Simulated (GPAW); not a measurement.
# Optical response of Nb3Si, part 2 of 2

Aim: the dielectric function of Nb3Si, and the optical constants that follow from it.

GPAW 26.7.0; DFT, PBE, plane-wave PAW (GPAW data sets), scalar-relativistic, RPA, optical limit.

So far. Step 2 (Ground state): There are states at the Fermi level within the smearing, so the occupations stay smeared and the carriers get a Drude term.

### 4. Dielectric function, RPA

Transitions between filled and empty bands, summed over the zone, give the optical response, so mesh, band count and broadening shape it.

The induced potential is part of this response.

This step: DFT, PBE, plane-wave PAW (GPAW data sets), scalar-relativistic, RPA, optical limit (GPAW 26.7.0).

Input file df.py:

```python
from gpaw.response.df import DielectricFunction

df = DielectricFunction('full.gpw', frequencies={'type': 'nonlinear', 'domega0': 0.03, 'omega2': 8},
                        ecut=30,
                        eta=0.1,
                        nbands=59,
                        rate=0.05,
                        txt='df.txt')
for direction in ['x']:
    df.get_dielectric_function(xc='RPA', direction=direction, filename=f'df_{direction}.csv')
```

On the command line:

```
$ OMP_NUM_THREADS=1 python df.py
```

What it wrote:

```text
Using integrator: PointIntegrator
NonLinearFrequencyDescriptor(from 0.000 to 81.130 eV, 521 points)
Nonperiodic BCs:  [False False False]
Using integrator: PointIntegrator
NonLinearFrequencyDescriptor(from 0.000 to 81.130 eV, 521 points)
Nonperiodic BCs:  [False False False]
Using integrator: PointIntegrator

Calculating chi0 body with:
    Ground state adapter containing:
    Number of spins: 1
    Number of kpoints: 512
    Number of irreducible kpoints: 35
    Number of completely occupied states: 19
    Number of partially occupied states: 23

    Linear response parametrization:
    q_c: [0.0, 0.0, 0.0]
    Number of frequency points: 521
    Planewave cutoff: 30.0
    Number of bands: 59
    Number of planewaves: 27
    Broadening (eta): 0.1

Integrating chi0 body.

Symmetries of q_c:
    Direct symmetries (Uq -> q): 48
    Indirect symmetries (TUq -> q): 0
In total 48 allowed symmetries.

35 groups of equivalent kpoints. 93.1640625% reduction.

Integral kind: spectral function

Calculating chi0 optical extensions with:
    Ground state adapter containing:
    Number of spins: 1
    Number of kpoints: 512
    Number of irreducible kpoints: 35
    Number of completely occupied states: 19
    Number of partially occupied states: 23

    Linear response parametrization:
    Number of frequency points: 521
    Planewave cutoff: 30.0
    Number of bands: 59
    Number of planewaves: 27
    Broadening (eta): 0.1
Integrating chi0 head and wings.

Symmetries of q_c:
    Direct symmetries (Uq -> q): 48
    Indirect symmetries (TUq -> q): 0
In total 48 allowed symmetries.

35 groups of equivalent kpoints. 93.1640625% reduction.

Integral kind: spectral function wings

Calculating drude chi0 with:
    Number of frequency points:521
    Plasma frequency decay rate: 0.05 eV

    Ground state adapter containing:
    Number of spins: 1
    Number of kpoints: 512
    Number of irreducible kpoints: 35
    Number of completely occupied states: 19
    Number of partially occupied states: 23

Symmetries of q_c:
    Direct symmetries (Uq -> q): 48
    Indirect symmetries (TUq -> q): 0
In total 48 allowed symmetries.

35 groups of equivalent kpoints. 93.1640625% reduction.

Integral kind: intraband
Plasma frequency:
[[3.9-0.j 0. +0.j 0. +0.j]
 [0. +0.j 3.9-0.j 0. +0.j]
 [0. +0.j 0. +0.j 3.9-0.j]]
```

Elapsed: 15 s, on 1 thread of Arm Neoverse V2, shared host; peak memory 0.25 GiB.

Some rows of df_x.csv (energy; Re and Im without local fields; Re and Im with them):

```text
0.000000, 6516.466366, -0.000000, 6516.424486, -0.000000
0.555532, -36.293530, 39.076187, -36.680493, 39.087744
1.143969, 16.395670, 30.837813, 16.163501, 30.596856
1.768324, 8.226417, 36.485742, 8.283287, 36.136658
2.431988, -5.926208, 23.169905, -5.738185, 23.080942
3.138794, -3.188458, 14.531443, -2.901306, 14.343515
3.893091, -1.225587, 13.841910, -0.736175, 13.903029
4.699832, -2.026396, 12.483734, -1.943339, 12.710223
5.564682, -4.843443, 9.189800, -5.070384, 9.886535
6.494155, -6.504301, 6.569667, -6.491127, 6.693150
7.495775, -5.051179, 2.834981, -5.258158, 3.015579
8.578281, -2.223351, 2.512536, -2.436289, 2.482540
9.751884, -1.668089, 2.061851, -1.813878, 1.994664
11.028587, -1.055300, 1.567229, -1.167605, 1.464628
12.422601, -0.934957, 1.601413, -0.811506, 1.619948
13.950874, -0.941521, 0.764951, -1.113366, 0.944892
15.633783, -0.328775, 0.561212, -0.551289, 0.605048
17.496047, -0.056707, 0.430822, -0.193578, 0.347686
19.567954, 0.192866, 0.264641, 0.089858, 0.212592
```

The Im ε, E ∥ x has structure finer than the step of the table below, so its rows give means over 1 eV, whole bins alone (the curve runs from 0.305 to 19.9 eV). Peaks (eV: height): 1.2: 33.1, 2.0: 37.6.

Sum at mesh points, not converged in k. Im ε, E ∥ x against photon energy; means over each step:

| photon energy (eV) | Im ε, E ∥ x |
| --- | --- |
| 1 | 29.8 |
| 2 | 32.4 |
| 3 | 16.6 |
| 4 | 13.0 |
| 5 | 12.5 |
| 6 | 9.01 |
| 7 | 4.86 |
| 8 | 2.42 |
| 9 | 2.18 |
| 10 | 1.87 |
| 11 | 1.34 |
| 12 | 1.59 |
| 13 | 1.46 |
| 14 | 0.983 |
| 15 | 0.676 |
| 16 | 0.535 |
| 17 | 0.409 |
| 18 | 0.316 |
| 19 | 0.261 |

Values under 1 per cm are given as 1; sum at mesh points, not converged in k. Table of absorption coefficient, E ∥ x by photon energy:

| photon energy (eV) | absorption coefficient, E ∥ x (1/cm) |
| --- | --- |
| 0.492 | 4.0e5 |
| 1.010 | 2.9e5 |
| 1.486 | 4.5e5 |
| 1.985 | 7.9e5 |
| 2.508 | 9.4e5 |
| 3.018 | 9.2e5 |
| 3.510 | 9.9e5 |
| 3.980 | 1.1e6 |
| 4.516 | 1.3e6 |
| 4.981 | 1.4e6 |
| 5.515 | 1.6e6 |
| 6.021 | 1.7e6 |
| 6.494 | 1.9e6 |
| 6.985 | 1.7e6 |
| 7.496 | 1.8e6 |
| 8.026 | 1.5e6 |
| 8.516 | 1.5e6 |
| 9.023 | 1.6e6 |
| 9.483 | 1.4e6 |
| 10.026 | 1.5e6 |
| 10.519 | 1.5e6 |
| 11.029 | 1.4e6 |
| 11.479 | 1.3e6 |
| 12.023 | 1.4e6 |
| 12.504 | 1.5e6 |
| 13.000 | 1.6e6 |
| 13.512 | 1.6e6 |
| 14.040 | 1.6e6 |
| 14.493 | 1.4e6 |
| 14.960 | 1.4e6 |
| 15.536 | 1.3e6 |
| 16.031 | 1.2e6 |
| 16.541 | 1.2e6 |
| 16.959 | 1.1e6 |
| 17.496 | 9.6e5 |
| 18.049 | 8.7e5 |
| 18.504 | 7.5e5 |
| 18.969 | 5.9e5 |
| 19.447 | 5.9e5 |

Sum at mesh points, not converged in k. The reflectivity at normal incidence, E ∥ x by photon energy; read off at these points:

photon energy (eV), reflectivity at normal incidence, E ∥ x (%) and a bar from the least value:
```
      1.0       52.6 ###################
      2.0       61.2 ########################
      2.2       64.3 ##########################
      3.0       53.6 ###################
      4.0       49.1 #################
      5.0       50.6 ##################
      6.0       57.7 ######################
      6.8       64.8 ##########################
      7.0       59.1 #######################
      7.6       70.8 ##############################
      8.0       59.0 #######################
      9.0       54.5 ####################
     10.0       44.5 ##############
     10.3       51.9 ##################
     11.0       41.7 ############
     12.0       30.2 #####
     13.0       41.1 ############
     14.0       49.6 #################
     15.0       45.3 ##############
     16.0       42.9 #############
     17.0       40.8 ############
     18.0       36.7 #########
     19.0       22.0
```

The loss function −Im 1/ε at q → 0, E ∥ x has structure finer than the step of the table below, so its rows give means over 0.5 eV, whole bins alone (the curve runs from 0.305 to 19.9 eV). Peaks (eV: height): 18.85: 4.21, 19.45: 4.21.

Sum at mesh points, not converged in k. Table of loss function −Im 1/ε at q → 0, E ∥ x by energy loss; means over each step:

energy loss (eV), loss function −Im 1/ε at q → 0, E ∥ x and a bar:
```
      1.0       0.03 
      1.5       0.03 
      2.0       0.03 
      2.5       0.04 
      3.0       0.06 
      3.5       0.07 
      4.0       0.08 
      4.5       0.08 
      5.0       0.08 
      5.5       0.08 
      6.0       0.08 
      6.5       0.08 
      7.0       0.09 #
      7.5       0.09 
      8.0       0.15 #
      8.5       0.18 #
      9.0       0.19 #
      9.5       0.26 ##
     10.0       0.28 ##
     10.5       0.29 ##
     11.0       0.41 ###
     11.5       0.52 ####
     12.0       0.50 ####
     12.5       0.46 ###
     13.0       0.44 ###
     13.5       0.48 ####
     14.0       0.46 ###
     14.5       0.62 #####
     15.0       0.72 #####
     15.5       0.88 #######
     16.0       1.10 ########
     16.5       1.27 ##########
     17.0       1.63 #############
     17.5       2.14 #################
     18.0       2.74 #####################
     18.5       3.53 ###########################
     19.0       3.72 #############################
     19.5       3.86 ##############################
```

The Im ε, E ∥ x has structure finer than the step of the table below, so its rows give means over 0.5 eV, whole bins alone (the curve runs from 0.305 to 19.9 eV). Peaks (eV: height): without local fields 1.21: 33.4, 2.02: 38.2; with local fields 1.21: 33.1, 2.02: 37.6.

Sum at mesh points, not converged in k. The Im ε, E ∥ x by photon energy; means over each step:

| photon energy (eV) | without local fields | with local fields |
| --- | --- | --- |
| 1.0 | 28.0 | 27.8 |
| 1.5 | 32.4 | 32.1 |
| 2.0 | 35.2 | 34.8 |
| 2.5 | 23.2 | 23.1 |
| 3.0 | 15.6 | 15.4 |
| 3.5 | 13.8 | 13.8 |
| 4.0 | 12.8 | 13.1 |
| 4.5 | 12.5 | 12.8 |
| 5.0 | 12.3 | 12.6 |
| 5.5 | 10.3 | 10.9 |
| 6.0 | 9.31 | 9.19 |
| 6.5 | 6.80 | 6.89 |
| 7.0 | 4.74 | 4.87 |
| 7.5 | 2.93 | 3.09 |
| 8.0 | 2.33 | 2.39 |
| 8.5 | 2.46 | 2.47 |
| 9.0 | 2.22 | 2.19 |
| 9.5 | 1.96 | 1.91 |
| 10.0 | 2.06 | 1.96 |
| 10.5 | 1.55 | 1.49 |
| 11.0 | 1.44 | 1.34 |
| 11.5 | 1.49 | 1.37 |
| 12.0 | 1.69 | 1.63 |
| 12.5 | 1.62 | 1.66 |
| 13.0 | 1.20 | 1.42 |
| 13.5 | 1.09 | 1.30 |
| 14.0 | 0.750 | 0.943 |
| 14.5 | 0.640 | 0.747 |
| 15.0 | 0.604 | 0.689 |
| 15.5 | 0.568 | 0.596 |
| 16.0 | 0.576 | 0.515 |
| 16.5 | 0.570 | 0.491 |
| 17.0 | 0.483 | 0.402 |
| 17.5 | 0.453 | 0.363 |
| 18.0 | 0.387 | 0.312 |
| 18.5 | 0.321 | 0.277 |
| 19.0 | 0.317 | 0.261 |
| 19.5 | 0.285 | 0.232 |

From ε follow the optical constants at some laser and lamp lines:

| wavelength (nm) | n | k | R (%) | 1/α |
| --- | --- | --- | --- | --- |
| 800 | 5.23 | 3.329 | 58.1 | 19 nm |
| 633 | 4.62 | 3.804 | 59.9 | 13 nm |
| 532 | 3.21 | 4.084 | 62.7 | 10 nm |
| 450 | 2.64 | 3.660 | 60.4 | 9.8 nm |
| 308 | 2.41 | 2.685 | 48.8 | 9.1 nm |
| 248 | 2.27 | 2.776 | 50.6 | 7.1 nm |
| 193 | 1.25 | 2.884 | 62.6 | 5.3 nm |

In reflection the computed colour is light grey: x = 0.317, y = 0.337, luminous reflectivity 63 %.

### 5. What came out

At this level (PBE, RPA) Nb3Si is a metal. The mesh is too coarse to trust the carriers' weight, the reflectivity or the colour to better than tens of per cent. In reflection the computed colour is light grey: x = 0.317, y = 0.337, luminous reflectivity 63 %. The carriers' damping of 0.05 eV is typed, not computed; it shapes the response at the lowest energies. In this version of GPAW the matrix elements of the optical limit are incomplete, which can lower ε − 1 by up to a tenth where first-row anions or d states rule, and shift it by more in d metals. GPAW's carrier term has the form −ωp²/(ω + i·rate)², which damps like twice the rate and fails at low energy, so the curves leave the lowest energies out. The sum runs over mesh points 0.19 Å⁻¹ apart with no interpolation, so peaks are partly noise of the mesh, and the Drude plasma energy, a sum over the Fermi surface, isn't converged.

[Machine, clock and banner lines and Python warnings are left out of the logs.]

[Logs are printed without paths, hosts, clocks, repeated set-up lines and the standing remarks that a program may print on its own settings, such as how far it seeks lower states.]

[Hosts, paths, dates, database ids (printed as entryN), source tags and the programs' standing remarks are cut or masked in the printed files.]
